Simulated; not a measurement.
In doubt: masses and optical values from hybrid runs of this build are listed as unsure (in some of the runs), which bears on the screening that GW takes from such a start.

System: Sr2TaGaO6 (I4/m).

It takes space group I4/m (No. 87, tetragonal). Conventional cell: a = 5.575 Å, b = 5.575 Å, c = 7.895 Å, α = 90.00°, β = 90.00°, γ = 90.00°. Sr has 12 O at 2.70 to 2.89 Å nearest. Nearest to Ta lie 6 O at 1.97 to 1.98 Å. Nearest to Ga lie 6 O at 1.97 to 1.98 Å. O has 1 Ga at 1.97 Å and 1 Ta at 1.97 Å and 4 Sr at 2.79 Å nearest. Nearest to O lie 1 Ga at 1.98 Å and 1 Ta at 1.98 Å and 4 Sr at 2.70 to 2.89 Å. Farther neighbours and most contacts between anions are not listed.

```xyz
10
Lattice="-2.7877 2.7877 3.9474 2.7877 -2.7877 3.9474 2.7877 2.7877 -3.9474" Properties=species:S:1:pos:R:3 pbc="T T T"
Sr    0.0000    2.7877    1.9737
Sr    2.7877    0.0000    1.9737
Ta    0.0000    0.0000    3.9474
Ga    0.0000    0.0000    0.0000
O     0.0000    0.0000    1.9729
O     0.0000    0.0000    5.9220
O     1.4892    1.2974    0.0000
O     1.4903   -1.2985    3.9475
O     1.2985    1.4903    3.9474
O     1.2974    4.0862    0.0000
```

The cell and positions come from the Crystallography Open Database and are kept as given unless a step says otherwise. Spin-orbit coupling is left out unless a run names it.

Gaps computed with an electronic-structure code without a self-energy: HSE06 5.65 eV, r2SCAN 4.57 eV and PBE0 6.41 eV.

**Question.** What gap should G0W0 on HSE06 give (4×4×4 mesh, 262 empty bands, screening to 96 eV, PAW set soft_1 files)?

About 6.30 eV: on its mesh the run moves the gap from 5.65 eV by +0.66 eV. Among the scalar-relativistic levels given, PBE0 is nearest (+0.11 eV). Bands and cutoff are finite, so the gap is not at the basis limit. The miss can reach some tenths of an eV and take either sign; the mesh is an error of its own. The many-body steps are scalar-relativistic: spin-orbit coupling is not in them.

Wall times in the study that this comes from, which may hold more runs than are used here (Sr2TaGaO6, 10 atoms), all on 1 × NVIDIA H100 80GB HBM3 (shared by up to 6 runs) with 2 threads of AMD EPYC 7R13 (Zen 3), shared host:

| run | level | k-mesh | cutoff | empty bands | screening cutoff | frequencies | wall time |
| --- | --- | --- | --- | --- | --- | --- | --- |
| SCF and bands | HSE06 | 4×4×4 | 420 eV | – | – | – | 38 s |
| SCF and bands | r2SCAN | 6×6×6 | 500 eV | – | – | – | 18 s |
| G0W0 | HSE06 | 4×4×4 | 420 eV | 262 | 96 eV | contour deformation | 93 s |
| SCF and bands | PBE0 | 4×4×4 | 420 eV | – | – | – | 43 s |

[Paths, hosts, dates, memory and timing lines, banners, echoed tables and standing remarks are left out of the program output.]

[Logs are printed without paths, hosts, clocks, repeated set-up lines and the standing remarks that a program may print on its own settings, such as how far it seeks lower states.]

[Runs of the session that timed out or met a known fault of the program may be left out.]

[Cells called generated may have been cut or substituted from an entry of the Crystallography Open Database or the Materials Project.]

[Hosts, paths, dates, database ids (printed as entryN), source tags and the programs' standing remarks are cut or masked in the printed files.]
